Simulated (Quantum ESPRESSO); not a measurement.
# SiC (Moissanite 3C): potentials for phonons, part 3 of 3

Wanted: the same phonon run on SiC (Moissanite 3C) at several levels.

Quantum ESPRESSO 7.5; DFT LDA, scalar-relativistic, plane waves, PseudoDojo norm-conserving pseudopotentials.

So far. Step 6 (Modes with the sum rule): The rule moves no optical mode by more than 0.1 cm⁻¹. Step 7 (The LO-TO splitting (1 0 0)): The field moves one mode, from 798 to 973 cm⁻¹; the others stay. The relaxed cell has a = 4.329 Å (conventional setting).

## 10. Linear response at Γ, LDA, GBRV ultrasoft

Level of this step: DFT LDA, scalar-relativistic, plane waves, GBRV ultrasoft pseudopotentials (Quantum ESPRESSO).

It starts from a fresh copy of the ground state of step 9.

File ph.in:

```
phonons
&inputph
   prefix = 'x'
   outdir = './tmp'
   fildyn = 'g.dyn'
   tr2_ph = 1.0d-18
   epsil = .true.
/
0.000000000000 0.000000000000 0.000000000000
```

The run is started by

```console
$ OMP_NUM_THREADS=1 mpirun -n 4 ph.x -nk 4 -in ph.in > ph.out
```

Output:

```text
[banners, grids, parts of the stress and lines that vanish by symmetry left out]
[banner, memory and clock lines left out]
Program PHONON v.7.5

[...]
Exchange-correlation= PZ
                           (   1   1   0   0   0   0   0)
[...]
kinetic-energy cut-off    =      45.0000  Ry
     charge density cut-off    =     270.0000  Ry
     convergence threshold     =      1.0E-18
[...]
Exchange-correlation= PZ
                           (   1   1   0   0   0   0   0)
[...]
q = (   0.0000000   0.0000000   0.0000000 )
     25 Sym.Ops. (with q -> -q+G )
     G cutoff =  228.8321  (  10177 G-vectors)     FFT grid: ( 32, 32, 32)
     G cutoff =  152.5547  (   5601 G-vectors)  smooth grid: ( 25, 25, 25)
     number of k points=    47
[...]
Mode symmetry, T_d (-43m)  point group:
[...]
Dielectric constant
[...]
End of electric fields calculation
          Dielectric constant in cartesian axis
[...]
Ey  (        0.00000        2.72809       -0.00000 )
      Ez  (        0.00000       -0.00000        2.72809 )
           atom    2  C     Mean Z*:       -2.73652
      Ex  (       -2.73652       -0.00000       -0.00000 )
      Ey  (       -0.00000       -2.73652       -0.00000 )
      Ez  (       -0.00000       -0.00000       -2.73652 )
          Effective charges Sum: Mean:       -0.00844
[...]
Effective charges (d Force / dE) in cartesian axis with asr applied:
           atom    1  Si    Mean Z*:        2.73230
[...]
atom    2  C     Mean Z*:       -2.73230
[...]
q = (    0.000000000   0.000000000   0.000000000 )
[...]
freq (    1) =      -0.193442 [THz] =      -6.452542 [cm-1]
     freq (    2) =      -0.193442 [THz] =      -6.452542 [cm-1]
     freq (    3) =      -0.193442 [THz] =      -6.452542 [cm-1]
     freq (    4) =      23.927707 [THz] =     798.142402 [cm-1]
     freq (    5) =      23.927707 [THz] =     798.142402 [cm-1]
     freq (    6) =      23.927707 [THz] =     798.142402 [cm-1]
[...]
Mode symmetry, T_d (-43m)  point group:
     freq (   1-   3) =         -6.5  [cm-1]   --> T_2  G_15 P_4   I+R
     freq (   4-   6) =        798.1  [cm-1]   --> T_2  G_15 P_4   I+R
```

The job ended after 16 s (4 MPI ranks of Arm Neoverse V1, shared host; 65 s of CPU time).

Numbers from this step:

```
miss of the charge sum rule                                       : 0.008430 e
largest acoustic frequency at the zone centre before the sum rule : -6.45 cm⁻¹
mean high-frequency dielectric constant                           : 6.955
largest Born charge in size (third of the trace)                  : 2.736 e
```

Born charge (rows field, columns displacement), before the sum rule (e), principal values of the symmetric part by kind of site:

```
atom  atoms with these values    low  middle   high   mean
 Si1                        1   2.73    2.73   2.73   2.73
  C2                        1  -2.74   -2.74  -2.74  -2.74
```

In full for Si1:

```
2.73 0.00 0.00
0.00 2.73 0.00
0.00 0.00 2.73
```

The acoustic modes at Γ come out as far as 6.5 cm⁻¹ from zero, where they should vanish, a small numerical error; the Born charges miss their sum rule by 0.0084 e, which is good.

## 11. Zone-centre analysis, LDA, GBRV ultrasoft

File dynmat.in:

```
&input
   fildyn = 'g.dyn'
   asr = 'simple'
   fileig = 'dynmat.eig'
   lperm = .true.
/
```

The run is started by

```console
$ dynmat.x -in dynmat.in > dynmat.out
```

Output:

```text
[banners, grids, parts of the stress and lines that vanish by symmetry left out]
[banner, memory and clock lines left out]
Program DYNMAT v.7.5

     Reading Dynamical Matrix from file g.dyn
     ...Force constants read
     ...epsilon and Z* read
     A direction for q was not specified:TO-LO splitting will be absent

     Polarizability (A^3 units)
     multiply by 0.335008 for Clausius-Mossotti correction
         9.610156    0.000000    0.000000
        -0.000000    9.610156   -0.000000
[...]
IR activities are in (D/A)^2/amu units

# mode   [cm-1]    [THz]      IR
    1      0.00    0.0000    0.0000
    2      0.00    0.0000    0.0000
    3      0.00    0.0000    0.0000
    4    798.17   23.9286   20.4727
    5    798.17   23.9286   20.4727
    6    798.17   23.9286   20.4727

Electronic dielectric permittivity tensor (relative, adimensional)
[...]
... with zone-center polar mode contributions
[...]
0.000000   10.334715    0.000000
         0.000000    0.000000   10.334715
```

It took 0.45 s on 1 thread.

Read from the output:

* highest optical zone-centre mode (no LO-TO term): 798.2 cm⁻¹
* lowest optical zone-centre mode: 798.2 cm⁻¹
* mean static dielectric constant: 10.33

Unit eigenvectors of the mass-weighted matrix after the sum rule; no LO-TO term. The modes at Γ (shares of kinetic energy by element, %):

```
mode  frequency (cm⁻¹)  symmetry  Si %  C %
   1               0.0  acoustic    70   30
   2               0.0  acoustic    70   30
   3               0.0  acoustic    70   30
   4             798.2        T2    30   70
   5             798.2        T2    30   70
   6             798.2        T2    30   70
```

With LDA and GBRV ultrasoft the highest optical mode lies at 798 cm⁻¹, +0.0 % from the first level, in a cell 0.2 % larger.

## 12. Modes along a direction of q (0 0 1)

File dynmat.in:

```
&input
   fildyn = 'g.dyn'
   asr = 'simple'
   fileig = 'dynmat.eig'
   q(1) = 0.0
   q(2) = 0.0
   q(3) = 1.0
/
```

The run is started by

```console
$ dynmat.x -in dynmat.in > dynmat.out
```

Output:

```text
[banner, memory and clock lines left out]
Program DYNMAT v.7.5

     Reading Dynamical Matrix from file g.dyn
     ...Force constants read
     ...epsilon and Z* read

     Polarizability (A^3 units)
     multiply by 0.335008 for Clausius-Mossotti correction
         9.610156    0.000000    0.000000
        -0.000000    9.610156   -0.000000
         0.000000   -0.000000    9.610156

     IR activities are in (D/A)^2/amu units

# mode   [cm-1]    [THz]      IR
    1      0.00    0.0000    0.0000
    2      0.00    0.0000    0.0000
    3      0.00    0.0000    0.0000
    4    798.17   23.9286   20.4727
    5    798.17   23.9286   20.4727
    6    972.96   29.1687   20.4727
```

Elapsed: 0.45 s, on 1 thread.

Read from the output:

| Item | Value |
| --- | --- |
| highest mode moved by the LO-TO term | 973.0 cm⁻¹ |

Zone-centre frequencies as printed; negative means imaginary. Modes:

```
mode  frequency (cm⁻¹)
   1                 0
   2                 0
   3                 0
   4             798.2
   5             798.2
   6               973
```

The field moves one mode, from 798 to 973 cm⁻¹; the others stay.

## 13. The ladder

Simple sum rule. Levels:

```
functional                  potentials  ecutwfc (Ry)    k mesh  volume (Å³/atom)  pressure (GPa)  gap (eV)  optical mode 1 (cm⁻¹)  optical mode 2 (cm⁻¹)  optical mode 3 (cm⁻¹)  mean ε∞  CPU time (s)
       LDA  PseudoDojo norm-conserving            82  10x10x10             10.12           -0.07      1.31                  798.1                  798.1                  798.1    6.908         186.5
       LDA              GBRV ultrasoft            45  10x10x10             10.14           -0.11     1.301                  798.2                  798.2                  798.2    6.955            74
```

## 14. Outcome

- space group after relaxation: F-43m
- volume per atom: 10.1 Å³
- gap on the k-mesh: 1.31 eV
- highest optical zone-centre mode (no LO-TO term): 798.1 cm⁻¹
- highest mode moved by the LO-TO term: 973.4 cm⁻¹
- mean high-frequency dielectric constant: 6.91
- largest Born charge in size (third of the trace): 2.73 e
- mean static dielectric constant: 10.3
- imaginary optical modes at the zone centre, first level (no q mesh in this session): none
- highest listed optical mode, LDA with PseudoDojo NC: 798.1 cm⁻¹
- highest listed optical mode, LDA with GBRV ultrasoft: 798.2 cm⁻¹

**Reading.** Counted from their means, the levels span 0.2 % in volume and 0.0 % in the highest listed mode, with one functional throughout. Left out of this account: PBE with PseudoDojo NC, since it is gradient-corrected and no frozen-mode check or second program bears its response out. What is said of the levels holds for those shown. At the LDA level the optical modes of SiC (Moissanite 3C) at the zone centre (no LO-TO term) lie at 798 cm⁻¹. Along the directions run, the highest mode that the macroscopic field moves lies at 973 cm⁻¹. Lattice motion raises the mean dielectric constant from 6.908 to 10.27. The Lyddane-Sachs-Teller relation holds: (ωLO/ωTO)² is 1.49 and ε₀/ε∞ is 1.49. These are harmonic frequencies at zero temperature: anharmonic shifts and linewidths and thermal expansion are left out. The LDA runs differ in the fit of the correlation energy, Perdew-Zunger in some and Perdew-Wang in others.

Computed beside measured:

```
                         quantity  measured  LDA PseudoDojo norm-conserving, Quantum ESPRESSO  LDA GBRV ultrasoft, Quantum ESPRESSO
           lattice constant a (Å)     4.357                                    4.326 (-0.7 %)                        4.329 (-0.6 %)
band gap (gap on the k-mesh) (eV)       2.4                                   1.31 (-1.09 eV)                       1.30 (-1.10 eV)
          ε∞ (mean of the tensor)      6.49                                     6.91 (+6.4 %)                         6.96 (+7.2 %)
            Raman mode, TO (cm⁻¹)       796                                      798 (+0.3 %)                          798 (+0.3 %)
infrared mode, TO at Gamma (cm⁻¹)     797.5                                      798 (+0.1 %)                          798 (+0.1 %)
```

Measured values from arxiv:1210.3244 (2012), pmc:7200658 (2020), arxiv:astro-ph/9903031 (1999) and arxiv:0803.1210 (2008).

How well it matches: The lattice constant a is off by -0.7 % at LDA PseudoDojo norm-conserving, Quantum ESPRESSO: fair agreement. The band gap is off by -1.09 eV at LDA PseudoDojo norm-conserving, Quantum ESPRESSO. Local and semilocal functionals usually give gaps below the measured ones. The computed gap is read on a k-mesh, which can miss the band edges. Zero-point and thermal motion shift the measured gap. The ε∞ is off by +6.4 % at LDA PseudoDojo norm-conserving, Quantum ESPRESSO: good agreement. The Raman mode is off by +0.3 % at LDA PseudoDojo norm-conserving, Quantum ESPRESSO: good agreement. The infrared mode is off by +0.1 % at LDA PseudoDojo norm-conserving, Quantum ESPRESSO: good agreement. The grades are ours: good and fair within 0.7 and 1.5 % for the lattice constant a, 7 and 18 % for the ε∞, 3 and 7 % for the Raman mode and 3 and 7 % for the infrared mode. Zero-point motion and thermal expansion (measured at up to 300 K) are not in the computed lattice constants, Raman mode and infrared mode.

[Host names and launcher messages were left out of these logs when they were recorded.]

[Logs are printed without paths, hosts, clocks, repeated set-up lines and the standing remarks that a program may print on its own settings, such as how far it seeks lower states.]

[Hosts, paths, dates, database ids (printed as entryN), source tags and the programs' standing remarks are cut or masked in the printed files.]
